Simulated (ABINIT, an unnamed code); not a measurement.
## SnS2 (P-3m1): one start, several treatments of the self-energy

How much does the gap of SnS2 (P-3m1) depend on the approximation to the self-energy?

Calculated with ABINIT 10.8.3; PBE and many-body steps on it, plane waves.

This is a report of a sequence of runs, with most program output left out.

## Step 1: The starting structure

It takes space group P-3m1 (No. 164, trigonal). Conventional cell: a = 3.646 Å, b = 3.646 Å, c = 5.893 Å, α = 90.00°, β = 90.00°, γ = 120.00°. Nearest to Sn lie 6 S at 2.58 Å. Nearest to S lie 3 Sn at 2.58 Å. Farther neighbours and most contacts between anions are not listed.

Coordinates:

```cif
data_structure
_symmetry_space_group_name_H-M 'P-3m1'
_symmetry_Int_Tables_number 164
_cell_length_a 3.6456
_cell_length_b 3.6456
_cell_length_c 5.8934
_cell_angle_alpha 90.000
_cell_angle_beta 90.000
_cell_angle_gamma 120.000
_cell_volume 67.83
loop_
_atom_site_label
_atom_site_type_symbol
_atom_site_symmetry_multiplicity
_atom_site_Wyckoff_symbol
_atom_site_fract_x
_atom_site_fract_y
_atom_site_fract_z
_atom_site_occupancy
Sn1 Sn 1 a 0.00000 0.00000 0.00000 1
S1 S 2 d 0.33333 0.66667 0.25224 1
```

 The runs that relaxed it are not among those shown.

## Step 2: Empty states on the mesh, 3×3×2 mesh, 460 bands

This step: ABINIT 10.8.3; DFT, PBE, plane waves, norm-conserving pseudopotentials.

The sums over transitions need many empty states on a uniform mesh; this step solves for them.

The input, run.abi:

```
acell 3*1.0 Angstrom
rprim 
  3.645599877581 0.000000028408 0.000000000000
  -1.822799963392 3.157182091815 0.000000000000
  0.000000000000 0.000000000000 5.893400000000
ntypat 2
znucl 50 16
natom 3
typat 1 2 2
xred 
  -0.000000000000 0.000000000000 0.000000000000
  0.333333333333 0.666666666667 0.252241545298
  0.666666666667 0.333333333333 0.747758454702
pp_dirpath "pseudos"
pseudos "Sn.upf, S.upf"
ecut 38
ngkpt 3 3 2
nshiftk 1
shiftk 0 0 0
kptopt 1
chksymbreak 0
irdden 1
istwfk *1
nband 460
prtvol 0
optdriver 6
gwr_task "HDIAGO"
paral_kgb 0
occopt 1
indata_prefix "in"
outdata_prefix "out"
tmpdata_prefix "tmp"
```

Command:

```console
$ OMP_NUM_THREADS=1 mpirun -n 8 abinit run.abi > log
```

Elapsed: 94 s, on 8 MPI ranks of Intel Xeon 6975P-C (Granite Rapids), shared host; peak memory 11 GiB.

Numbers from this step:

```
gap                                                           : 1.876 eV
k of the valence top                                          : 0, 0, 0
k of the conduction bottom                                    : 0.3333, 0, 0.5
least direct gap                                              : 1.925 eV
k points computed                                             : 6
lowest point of the top converged band, above the valence top : 187.8939 eV
```

On this mesh the gap is 1.876 eV.

The density comes from a self-consistent run that is not shown.

## Step 3: Screening, 3×3×2 mesh, 194 bands, screening to 176.9 eV

The RPA dielectric matrix is built and inverted for each q.

This step: RPA screening on PBE, plane waves, norm-conserving pseudopotentials.

Edit run.abi of step 2 so:

```diff
@@ -21,10 +21,11 @@
 chksymbreak 0
-irdden 1
 istwfk *1
-nband 460
-prtvol 0
-optdriver 6
-gwr_task "HDIAGO"
-paral_kgb 0
 occopt 1
+irdwfk 1
+optdriver 3
+nband 194
+ecuteps 6.5
+inclvkb 2
+awtr 1
+symchi 1
 indata_prefix "in"
```

The job ended after 29 s (8 MPI ranks; peak memory 1.6 GiB).

Numbers from this step:

- ε∞ with local fields, on this mesh, along the program's q direction: 11.39
- the same without local fields: 13.26
- plasma frequency: 26.29 eV
- plane waves in the screening matrix: 373

Local fields lower ε∞ by 14 %. On a Γ-centred mesh this coarse the value itself is usually too large, while a short band sum pulls it down.

## Step 4: G0W0, Godby-Needs plasmon pole

The self-energy is evaluated for the states that the input lists, and the levels follow from it, in one-shot runs by the linearised quasiparticle equation.

This step: G0W0 on PBE, plane waves, norm-conserving pseudopotentials.

Edit run.abi of step 3 so:

```diff
@@ -24,8 +24,17 @@
 irdwfk 1
-optdriver 3
+optdriver 4
 nband 194
+gwcalctyp 0
+ecutsigx 38
+symsigma 1
+nkptgw 2
+kptgw 
+  0.0000000000 0.0000000000 0.0000000000
+  0.3333333333 0.0000000000 0.5000000000
+bdgw 
+  15 19
+  16 19
 ecuteps 6.5
-inclvkb 2
-awtr 1
-symchi 1
+irdscr 1
+ppmodel 1
 indata_prefix "in"
```

The job ended after 13 s (8 MPI ranks; peak memory 1.6 GiB; 1.7 min of CPU time).

Numbers from this step:

- G0W0 gap on the points computed: 2.764 eV
- starting gap on the mesh: 1.876 eV
- k of the valence top: 0, 0, 0
- k of the conduction bottom: 0.3333, 0, 0.5
- Z at the valence top: 0.771
- Z at the conduction bottom: 0.793
- least direct G0W0 gap on the computed points: 2.834 eV

The gap on the mesh goes from 1.88 eV to 2.76 eV, a correction of +0.89 eV.

## Step 5: G0W0, Engel-Farid plasmon pole

Edit run.abi of step 4 so:

```diff
@@ -38,3 +38,3 @@
 irdscr 1
-ppmodel 1
+ppmodel 4
 indata_prefix "in"
```

Elapsed: 12 s, on 8 MPI ranks; peak memory 1.5 GiB.

This step gave:

```
G0W0 gap on the points computed              : 2.766 eV
starting gap on the mesh                     : 1.876 eV
k of the valence top                         : 0, 0, 0
k of the conduction bottom                   : 0.3333, 0, 0.5
Z at the valence top                         : 0.773
Z at the conduction bottom                   : 0.798
least direct G0W0 gap on the computed points : 2.798 eV
```

Against G0W0 in ABINIT (3×3×2 mesh, 194 bands, screening to 176.9 eV, Godby-Needs plasmon pole), the gap moves by +0.002 eV.

## Step 6: G0W0, Hybertsen-Louie plasmon pole

Edit run.abi of step 5 so:

```diff
@@ -38,3 +38,3 @@
 irdscr 1
-ppmodel 4
+ppmodel 2
 indata_prefix "in"
```

Wall time 15 s (8 MPI ranks); peak memory 1.6 GiB.

Numbers from this step:

```yaml
g0w0_gap_on_the_points_computed: 2.733 eV
starting_gap_on_the_mesh: 1.876 eV
k_of_the_valence_top: 0, 0, 0
k_of_the_conduction_bottom: 0.3333, 0, 0.5
least_direct_g0w0_gap_on_the_computed_points: 2.827 eV
```

Against G0W0 in ABINIT (3×3×2 mesh, 194 bands, screening to 176.9 eV, Godby-Needs plasmon pole), the gap moves by −0.031 eV.

## Step 7: One-shot Hartree-Fock

This step: one-shot Hartree-Fock on PBE, plane waves, norm-conserving pseudopotentials.

Edit run.abi of step 6 so:

```diff
@@ -25,4 +25,4 @@
 optdriver 4
-nband 194
-gwcalctyp 0
+nband 21
+gwcalctyp 5
 ecutsigx 38
@@ -36,5 +36,4 @@
   16 19
-ecuteps 6.5
-irdscr 1
-ppmodel 2
+ixc_sigma 40
+fftgw 31
 indata_prefix "in"
```

Run time: 3.4 s. Hardware: 8 MPI ranks; peak memory 0.92 GiB; 25 s of CPU time.

Numbers from this step:

```
quasiparticle gap on the points computed              : 8.332 eV
starting gap on the mesh                              : 1.876 eV
k of the valence top                                  : 0, 0, 0
k of the conduction bottom                            : 0.3333, 0, 0.5
least direct quasiparticle gap on the computed points : 8.69 eV
```

Against G0W0 in ABINIT (3×3×2 mesh, 194 bands, screening to 176.9 eV, Godby-Needs plasmon pole), the gap moves by +5.568 eV.

## Step 8: The runs together

Times are wall times on 8 MPI ranks of Intel Xeon 6975P-C (Granite Rapids), shared host, good to a factor of about two. A run's time includes the screening step that it read.

```
                               run   mesh  bands  screening cutoff (eV)  DFT gap (eV)  gap on the mesh (eV)  direct (eV)  ε∞ used   time
    G0W0, Godby-Needs plasmon pole  3×3×2    194                  176.9         1.876                 2.764        2.834    11.39   42 s
    G0W0, Engel-Farid plasmon pole  3×3×2    194                  176.9         1.876                 2.766        2.798    11.39   41 s
G0W0, Hybertsen-Louie plasmon pole  3×3×2    194                  176.9         1.876                 2.733        2.827    11.39   44 s
             one-shot Hartree-Fock  3×3×2      -                      -         1.876                 8.332        8.690        -  3.4 s
```

## Step 9: Results

```yaml
g0w0_godby_needs_plasmon_pole: 2.764 eV
g0w0_engel_farid_plasmon_pole: 2.766 eV
g0w0_hybertsen_louie_plasmon_pole: 2.733 eV
one_shot_hartree_fock: 8.332 eV
known_limits: not at the basis limit; no spin-orbit coupling; coarse k mesh
```

In words: G0W0, Engel-Farid plasmon pole: +0.002 eV against G0W0, Godby-Needs plasmon pole. G0W0, Hybertsen-Louie plasmon pole: −0.031 eV against G0W0, Godby-Needs plasmon pole. One-shot Hartree-Fock: +5.568 eV against G0W0, Godby-Needs plasmon pole. Bare exchange alone opens the gap to 8.33 eV; against G0W0, correlation takes back 5.57 eV. Bands and cutoff are finite, so the gap is not at the basis limit. The miss can reach some tenths of an eV and take either sign; the mesh is an error of its own. In the G0W0 runs levels were corrected at 2 k points alone, so a gap called «on the mesh» is the least over those, and an edge elsewhere would be missed. A denser mesh or path gives a starting gap of 1.38 eV: the GW mesh misses a band edge, so its gaps are not the fundamental one. The 3×3×2 mesh is coarse for this cell, which bears on the long-range parts of exchange and screening. The many-body steps are scalar-relativistic: spin-orbit coupling is not in them.

[Paths, hosts, dates, memory and timing lines, banners, echoed tables and standing remarks are left out of the program output.]

[Logs are printed without paths, hosts, clocks, repeated set-up lines and the standing remarks that a program may print on its own settings, such as how far it seeks lower states.]

[Runs of the session that timed out or met a known fault of the program may be left out.]

[Hosts, paths, dates, database ids (printed as entryN), source tags and the programs' standing remarks are cut or masked in the printed files.]

[G0W0 gaps are taken among the corrected bands and points alone; a level outside them can change the order at an edge.]

[Where the unnamed code stands beside ABINIT at settings called matched, ABINIT's density can come from a denser mesh and the files from another edition; pairs whose starting gaps differed by over 0.03 eV were left out, so agreement reads better than it is.]
